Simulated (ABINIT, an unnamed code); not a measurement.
## Converging GW for H6PbCBr3N (Pm) in ABINIT

Aim: raise bands and screening cutoff together for H6PbCBr3N (Pm) and follow gap and time.

Calculated with ABINIT 10.8.3; PBEsol and many-body steps on it, plane waves.

## Step 1: Starting point

Symmetry: Pm, No. 6, monoclinic system. Conventional cell: a = 6.039 Å, b = 6.060 Å, c = 6.128 Å, α = 90.00°, β = 90.07°, γ = 90.00°. Nearest to H lie 1 N at 1.04 Å. Nearest to H lie 1 C at 1.09 Å. Nearest to H lie 1 C at 1.10 Å. Nearest to Pb lie 6 Br at 2.98 to 3.11 Å. C has 3 H at 1.09 to 1.10 Å and 1 N at 1.49 Å nearest. Farther neighbours and most contacts between anions are not listed.

The cell and positions are those that the Materials Project relaxed with its own functionals (PBE, PBE+U or r2SCAN), kept fixed. Spin-orbit coupling is left out unless a step names it.

## Step 2: Empty states on the mesh, 2×2×2 mesh, 607 bands

This step: ABINIT 10.8.3; DFT, PBEsol, plane waves, norm-conserving pseudopotentials.

The sums over transitions need many empty states on a uniform mesh; this step solves for them.

run.abi

```
acell 3*1.0 Angstrom
rprim 
  6.038531000000 -0.000000000000 -0.000000000000
  -0.000000000000 6.059680000000 0.000000000000
  -0.007679000000 0.000000000000 6.128174000000
ntypat 5
znucl 1 82 6 35 7
natom 12
typat 1 1 1 1 1 1 2 3 4 4 4 5
xred 
  0.218258000000 0.862101000000 0.968190000000
  0.177786000000 -0.000000000000 0.198636000000
  0.825095000000 0.851944000000 0.061619000000
  0.869341000000 -0.000000000000 0.811715000000
  0.825095000000 0.148056000000 0.061619000000
  0.218258000000 0.137899000000 0.968190000000
  0.475266000000 0.500000000000 0.477994000000
  0.897311000000 -0.000000000000 0.988520000000
  0.430028000000 0.500000000000 0.972748000000
  0.434852000000 -0.000000000000 0.512708000000
  0.966538000000 0.500000000000 0.440736000000
  0.140606000000 -0.000000000000 0.032465000000
pp_dirpath "pseudos"
pseudos "H.upf, Pb.upf, C.upf, Br.upf, N.upf"
ecut 37
ngkpt 2 2 2
nshiftk 1
shiftk 0 0 0
kptopt 1
chksymbreak 0
iscf -2
irdden 1
istwfk *1
nband 607
nbdbuf 54
tolwfr 1e-09
nstep 60
prtvol 0
indata_prefix "in"
outdata_prefix "out"
tmpdata_prefix "tmp"
```

Started as:

```sh
$ OMP_NUM_THREADS=1 mpirun -n 16 abinit run.abi > log
```

Numbers of over 12 decimals in the logs are rounded to 6 here.

Output:

```text
.Version 10.8.3 of ABINIT. v10.8.2 released Aug 2026.

 Symmetries : space group Pm (#  6); Bravais mP (primitive monocl.)
[... echo of the input left out ...]
== DATASET  1 ==================================================================
-   mpi_nproc: 16, omp_nthreads: 1 (-1 if OMP is not activated)
-    --> not optimal distribution: autoparal keyword recommended in input file <--

--- !DatasetInfo
iteration_state: {dtset: 1, }
dimensions: {natom: 12, nkpt: 8, mband: 607, nsppol: 1, nspinor: 1, nspden: 1, mpw: 16306, }
cutoff_energies: {ecut:  37.0, pawecutdg:  -1.0, }
[...]
3.71737    3.72042    3.72289    3.72838    3.73245    3.73513    3.74035    3.74465
   3.74576    3.74647    3.74956    3.75369    3.75755    3.76072    3.76253    3.76356
   3.76544    3.76953    3.77255    3.77988    3.78259    3.78583    3.79055
 prteigrs : prtvol=0 or 1, do not print more k-points.

== END DATASET(S) ==============================================================
================================================================================

 -outvars: echo values of variables after computation  --------
            nband         607
             nkpt           8
          spgroup           6
 [... the other variables as echoed above ...]

 Calculation completed.
```

Run time: 23 min. Hardware: 16 MPI ranks of Intel Xeon 6975P-C (Granite Rapids), shared host; peak memory 3 GiB.

This step gave:

```yaml
gap: 2.005 eV
k_of_the_valence_top: 0.5, 0.5, 0.5
k_of_the_conduction_bottom: 0.5, 0.5, 0.5
least_direct_gap: 2.005 eV
k_points_computed: 8
lowest_point_of_the_top_converged_band_above_the_valence_top: 95.0434 eV
```

On this mesh the gap is 2.005 eV.

The density comes from a self-consistent run that is not shown.

## Step 3: Screening, 2×2×2 mesh, 107 bands, screening to 62.6 eV

The RPA dielectric matrix is built and inverted for each q.

This step: RPA screening on PBEsol, plane waves, norm-conserving pseudopotentials.

Changes to run.abi since step 2:

```diff
@@ -30,10 +30,11 @@
 chksymbreak 0
-iscf -2
-irdden 1
 istwfk *1
-nband 607
-nbdbuf 54
-tolwfr 1e-09
-nstep 60
-prtvol 0
+occopt 1
+irdwfk 1
+optdriver 3
+nband 107
+ecuteps 2.3
+inclvkb 2
+awtr 1
+symchi 1
 indata_prefix "in"
```

Output:

```text
.Version 10.8.3 of ABINIT. v10.8.2 released Aug 2026.

 Symmetries : space group Pm (#  6); Bravais mP (primitive monocl.)
[... echo of the input left out ...]
== DATASET  1 ==================================================================
-   mpi_nproc: 16, omp_nthreads: 1 (-1 if OMP is not activated)

--- !DatasetInfo
iteration_state: {dtset: 1, }
dimensions: {natom: 12, nkpt: 8, mband: 107, nsppol: 1, nspinor: 1, nspden: 1, mpw: 16306, }
cutoff_energies: {ecut:  37.0, pawecutdg:  -1.0, }
electrons: {nelect:   8.80000000E+01, charge:   0.00000000E+00, occopt:   1.00000000E+00, tsmear:   1.00000000E-02, }

 SCREENING: Calculation of the susceptibility and dielectric matrices

 Based on a program developped by R.W. Godby, V. Olevano, G. Onida, and L. Reining.
 Incorporated in ABINIT by V. Olevano, G.-M. Rignanese, and M. Torrent.
.Using double precision arithmetic ; gwpc =  8

[... cell and pseudopotentials left out ...]
--------------------------------------------------------------------------------

 ==== K-mesh for the wavefunctions ====
 Number of points in the irreducible wedge :     8
[... list of points left out ...]
 Together with  2 symmetry operations and time-reversal symmetry
 yields     8 points in the full Brillouin Zone.

 ==== Q-mesh for the screening function ====
 Number of points in the irreducible wedge :     8
[... list of points left out ...]
 Together with  2 symmetry operations and time-reversal symmetry
 yields     8 points in the full Brillouin Zone.

 setmesh: FFT mesh size selected  =    40x   40x   40
          total number of points  =        64000

 vcoul_init : cutoff-mode = AUXILIARY_FUNCTION
 q-points for optical limit:   1
     1)      0.000010    0.000020    0.000030

- screening: taking advantage of time-reversal symmetry
- Maximum band index for partially occupied states nbvw = 44
- Remaining bands to be divided among processors   nbcw = 63
- Number of bands treated by each node ~3

 Number of electrons calculated from density =   88.0000; Expected =   88.0000
 average of density, n =  0.058153
 r_s =    1.6012
 omega_plasma =   23.2618 [eV]

 calculating chi0 at frequencies [eV] :
  1    0.000000E+00    0.000000E+00
  2    0.000000E+00    2.326176E+01

--------------------------------------------------------------------------------
  q-point number  1        q = ( 0.000000, 0.000000, 0.000000) [r.l.u.]
--------------------------------------------------------------------------------
[... chi0 elements left out ...]
 For q-point:  0.000010 0.000020 0.000030
  dielectric constant =   6.4622
  dielectric constant without local fields =   7.3099

  Average fulfillment of the sum rule on Im[epsilon] for q-point    1 :     30.89  [%]
[... wings left out ...]
  q-point number  2        q = ( 0.500000, 0.000000, 0.000000) [r.l.u.]
--------------------------------------------------------------------------------
[... chi0 elements left out ...]
  Average fulfillment of the sum rule on Im[epsilon] for q-point    2 :     36.54  [%]

 [... 6 further q-points ...]
```

Elapsed: 41 s, on 16 MPI ranks; peak memory 11 GiB.

Numbers from this step:

```
ε∞ with local fields, on this mesh, along the program's q direction : 6.462
the same without local fields                                       : 7.310
plasma frequency                                                    : 23.26 eV
plane waves in the screening matrix                                 : 251
```

Local fields lower ε∞ by 12 %. On a Γ-centred mesh this coarse the value itself is usually too large, while a short band sum pulls it down.

## Step 4: 107 bands, 62.6 eV

The self-energy is evaluated for the states that the input lists, and the levels follow from it, in one-shot runs by the linearised quasiparticle equation.

This step: G0W0 on PBEsol, plane waves, norm-conserving pseudopotentials.

Changes to run.abi since step 3:

```diff
@@ -33,8 +33,17 @@
 irdwfk 1
-optdriver 3
+optdriver 4
 nband 107
+gwcalctyp 0
+ecutsigx 37
+symsigma 1
+nkptgw 2
+kptgw 
+  0.5000000000 0.5000000000 0.5000000000
+  0.0000000000 0.0000000000 0.0000000000
+bdgw 
+  43 46
+  43 46
 ecuteps 2.3
-inclvkb 2
-awtr 1
-symchi 1
+irdscr 1
+ppmodel 1
 indata_prefix "in"
```

Output:

```text
.Version 10.8.3 of ABINIT. v10.8.2 released Aug 2026.

 Symmetries : space group Pm (#  6); Bravais mP (primitive monocl.)
[... echo of the input left out ...]
== DATASET  1 ==================================================================
-   mpi_nproc: 16, omp_nthreads: 1 (-1 if OMP is not activated)

--- !DatasetInfo
iteration_state: {dtset: 1, }
dimensions: {natom: 12, nkpt: 8, mband: 107, nsppol: 1, nspinor: 1, nspden: 1, mpw: 16306, }
cutoff_energies: {ecut:  37.0, pawecutdg:  -1.0, }
electrons: {nelect:   8.80000000E+01, charge:   0.00000000E+00, occopt:   1.00000000E+00, tsmear:   1.00000000E-02, }

 SIGMA: Calculation of the GW corrections

 Based on a program developped by R.W. Godby, V. Olevano, G. Onida, and L. Reining.
 Incorporated in ABINIT by V. Olevano, G.-M. Rignanese, and M. Torrent.
.Using double precision arithmetic ; gwpc =  8

[... cell and pseudopotentials left out ...]
--------------------------------------------------------------------------------

 ==== K-mesh for the wavefunctions ====
 Number of points in the irreducible wedge :     8
[... list of points left out ...]
 Together with  2 symmetry operations and time-reversal symmetry
 yields     8 points in the full Brillouin Zone.

 ==== Q-mesh for screening function ====
 Number of points in the irreducible wedge :     8
[... list of points left out ...]
 Together with  2 symmetry operations and time-reversal symmetry
 yields     8 points in the full Brillouin Zone.

 vcoul_init : cutoff-mode = AUXILIARY_FUNCTION
 q-points for optical limit:   1
     1)      0.000010    0.000020    0.000030
 setmesh: FFT mesh size selected  =    64x   64x   64
          total number of points  =       262144

 Number of electrons calculated from density =   88.0000; Expected =   88.0000
 average of density, n =  0.058153
 r_s =    1.6012
 omega_plasma =   23.2618 [eV]

 === KS Band Gaps ===
  >>>> For spin  1
   Minimum direct gap =   2.0047 [eV], located at k-point      :   0.5000  0.5000  0.5000
   Fundamental gap    =   2.0047 [eV], Top of valence bands at :   0.5000  0.5000  0.5000
                                       Bottom of conduction at :   0.5000  0.5000  0.5000
 SIGMA fundamental parameters:
 PLASMON POLE MODEL  1
 number of plane-waves for SigmaX                16279
 number of plane-waves for SigmaC and W            251
 number of plane-waves for wavefunctions         16279
 number of bands                                   107
 number of independent spin polarizations            1
 number of spinorial components                      1
 number of k-points in IBZ                           8
 number of q-points in IBZ                           8
 number of symmetry operations                       2
 number of k-points in BZ                            8
 number of q-points in BZ                            8
 number of frequencies for dSigma/dE                 9
 frequency step for dSigma/dE [eV]                0.25
 number of omega for Sigma on real axis              0
 max omega for Sigma on real axis  [eV]           0.00
 zcut for avoiding poles [eV]                     0.10

 EPSILON^-1 parameters (SCR file):
 dimension of the eps^-1 matrix on file            251
 dimension of the eps^-1 matrix used               251
 number of plane-waves for wavefunctions         16279
 number of bands                                   107
 number of q-points in IBZ                           8
 number of frequencies                               2
 number of real frequencies                          1
 number of imag frequencies                          1

 matrix elements of self-energy operator (all in [eV])

 Perturbative Calculation

--- !SelfEnergy_ee
iteration_state: {dtset: 1, }
kpoint     : [   0.500,    0.500,    0.500, ]
spin       : 1
KS_gap     :    2.005
QP_gap     :    3.863
Delta_QP_KS:    1.858
data: !SigmaeeData |
     Band     E0 <VxcDFT>   SigX SigC(E0)      Z dSigC/dE  Sig(E)    E-E0       E
       43  -0.462 -14.394 -19.340   3.247   0.789  -0.268 -15.733  -1.339  -1.801
       44   0.350 -15.279 -18.521   2.389   0.805  -0.243 -15.965  -0.686  -0.337
       45   2.354 -10.622  -6.649  -2.544   0.820  -0.220  -9.451   1.172   3.526
       46   2.367 -10.597  -6.591  -2.554   0.820  -0.219  -9.406   1.191   3.558

--- !SelfEnergy_ee
iteration_state: {dtset: 1, }
kpoint     : [   0.000,    0.000,    0.000, ]
spin       : 1
KS_gap     :    5.072
QP_gap     :    7.182
Delta_QP_KS:    2.109
data: !SigmaeeData |
     Band     E0 <VxcDFT>   SigX SigC(E0)      Z dSigC/dE  Sig(E)    E-E0       E
       43  -0.683 -14.002 -18.932   3.250   0.786  -0.273 -15.322  -1.320  -2.003
       44  -0.665 -14.012 -18.929   3.246   0.786  -0.273 -15.325  -1.313  -1.978
       45   4.408  -7.707  -3.909  -2.853   0.842  -0.187  -6.911   0.796   5.204
       46   5.519 -11.746  -7.688  -2.731   0.805  -0.243 -10.678   1.068   6.587

== END DATASET(S) ==============================================================
================================================================================

 -outvars: echo values of variables after computation  --------
           etotal      0.0000000000E+00
            nband         107
             nkpt           8
          spgroup           6
 [... the other variables as echoed above ...]

 Calculation completed.
```

Wall time 5.8 s (16 MPI ranks); peak memory 0.86 GiB; 88 s of CPU time.

Numbers from this step:

```yaml
g0w0_gap_on_the_points_computed: 3.863 eV
starting_gap_on_the_mesh: 2.005 eV
k_of_the_valence_top: 0.5, 0.5, 0.5
k_of_the_conduction_bottom: 0.5, 0.5, 0.5
z_at_the_valence_top: 0.805
z_at_the_conduction_bottom: 0.82
least_direct_g0w0_gap_on_the_computed_points: 3.863 eV
```

The gap on the mesh goes from 2.00 eV to 3.86 eV, a correction of +1.86 eV.

## Step 5: Screening, 2×2×2 mesh, 251 bands, screening to 114.3 eV

This step: RPA screening on PBEsol, plane waves, norm-conserving pseudopotentials.

Changes to run.abi since step 4:

```diff
@@ -33,17 +33,8 @@
 irdwfk 1
-optdriver 4
-nband 107
-gwcalctyp 0
-ecutsigx 37
-symsigma 1
-nkptgw 2
-kptgw 
-  0.5000000000 0.5000000000 0.5000000000
-  0.0000000000 0.0000000000 0.0000000000
-bdgw 
-  43 46
-  43 46
-ecuteps 2.3
-irdscr 1
-ppmodel 1
+optdriver 3
+nband 251
+ecuteps 4.2
+inclvkb 2
+awtr 1
+symchi 1
 indata_prefix "in"
```

Output:

```text
.Version 10.8.3 of ABINIT. v10.8.2 released Aug 2026.

 Symmetries : space group Pm (#  6); Bravais mP (primitive monocl.)
[... echo of the input left out ...]
== DATASET  1 ==================================================================
-   mpi_nproc: 16, omp_nthreads: 1 (-1 if OMP is not activated)

--- !DatasetInfo
iteration_state: {dtset: 1, }
dimensions: {natom: 12, nkpt: 8, mband: 251, nsppol: 1, nspinor: 1, nspden: 1, mpw: 16306, }
cutoff_energies: {ecut:  37.0, pawecutdg:  -1.0, }
electrons: {nelect:   8.80000000E+01, charge:   0.00000000E+00, occopt:   1.00000000E+00, tsmear:   1.00000000E-02, }

 SCREENING: Calculation of the susceptibility and dielectric matrices

 Based on a program developped by R.W. Godby, V. Olevano, G. Onida, and L. Reining.
 Incorporated in ABINIT by V. Olevano, G.-M. Rignanese, and M. Torrent.
.Using double precision arithmetic ; gwpc =  8

[... cell and pseudopotentials left out ...]
--------------------------------------------------------------------------------

 ==== K-mesh for the wavefunctions ====
 Number of points in the irreducible wedge :     8
[... list of points left out ...]
 Together with  2 symmetry operations and time-reversal symmetry
 yields     8 points in the full Brillouin Zone.

 ==== Q-mesh for the screening function ====
 Number of points in the irreducible wedge :     8
[... list of points left out ...]
 Together with  2 symmetry operations and time-reversal symmetry
 yields     8 points in the full Brillouin Zone.

 setmesh: FFT mesh size selected  =    45x   45x   45
          total number of points  =        91125

 vcoul_init : cutoff-mode = AUXILIARY_FUNCTION
 q-points for optical limit:   1
     1)      0.000010    0.000020    0.000030

- screening: taking advantage of time-reversal symmetry
- Maximum band index for partially occupied states nbvw = 44
- Remaining bands to be divided among processors   nbcw = 207
- Number of bands treated by each node ~12

 Number of electrons calculated from density =   88.0000; Expected =   88.0000
 average of density, n =  0.058153
 r_s =    1.6012
 omega_plasma =   23.2618 [eV]

 calculating chi0 at frequencies [eV] :
  1    0.000000E+00    0.000000E+00
  2    0.000000E+00    2.326176E+01

--------------------------------------------------------------------------------
  q-point number  1        q = ( 0.000000, 0.000000, 0.000000) [r.l.u.]
--------------------------------------------------------------------------------
[... chi0 elements left out ...]
 For q-point:  0.000010 0.000020 0.000030
  dielectric constant =   6.4374
  dielectric constant without local fields =   7.3549

  Average fulfillment of the sum rule on Im[epsilon] for q-point    1 :     55.39  [%]
[... wings left out ...]
  q-point number  2        q = ( 0.500000, 0.000000, 0.000000) [r.l.u.]
--------------------------------------------------------------------------------
[... chi0 elements left out ...]
  Average fulfillment of the sum rule on Im[epsilon] for q-point    2 :     59.57  [%]

 [... 6 further q-points ...]
```

Elapsed: 2.5 min, on 16 MPI ranks; peak memory 16 GiB; 39 min of CPU time.

This step gave:

* ε∞ with local fields, on this mesh, along the program's q direction: 6.437
* the same without local fields: 7.355
* plasma frequency: 23.26 eV
* plane waves in the screening matrix: 619

[end of part 1 of 2]

[Paths, hosts, dates, memory and timing lines, banners, echoed tables and standing remarks are left out of the program output.]

[Logs are printed without paths, hosts, clocks, repeated set-up lines and the standing remarks that a program may print on its own settings, such as how far it seeks lower states.]

[Runs of the session that timed out or met a known fault of the program may be left out.]

[Hosts, paths, dates, database ids (printed as entryN), source tags and the programs' standing remarks are cut or masked in the printed files.]

[G0W0 gaps are taken among the corrected bands and points alone; a level outside them can change the order at an edge.]

[Where the unnamed code stands beside ABINIT at settings called matched, ABINIT's density can come from a denser mesh and the files from another edition; pairs whose starting gaps differed by over 0.03 eV were left out, so agreement reads better than it is.]
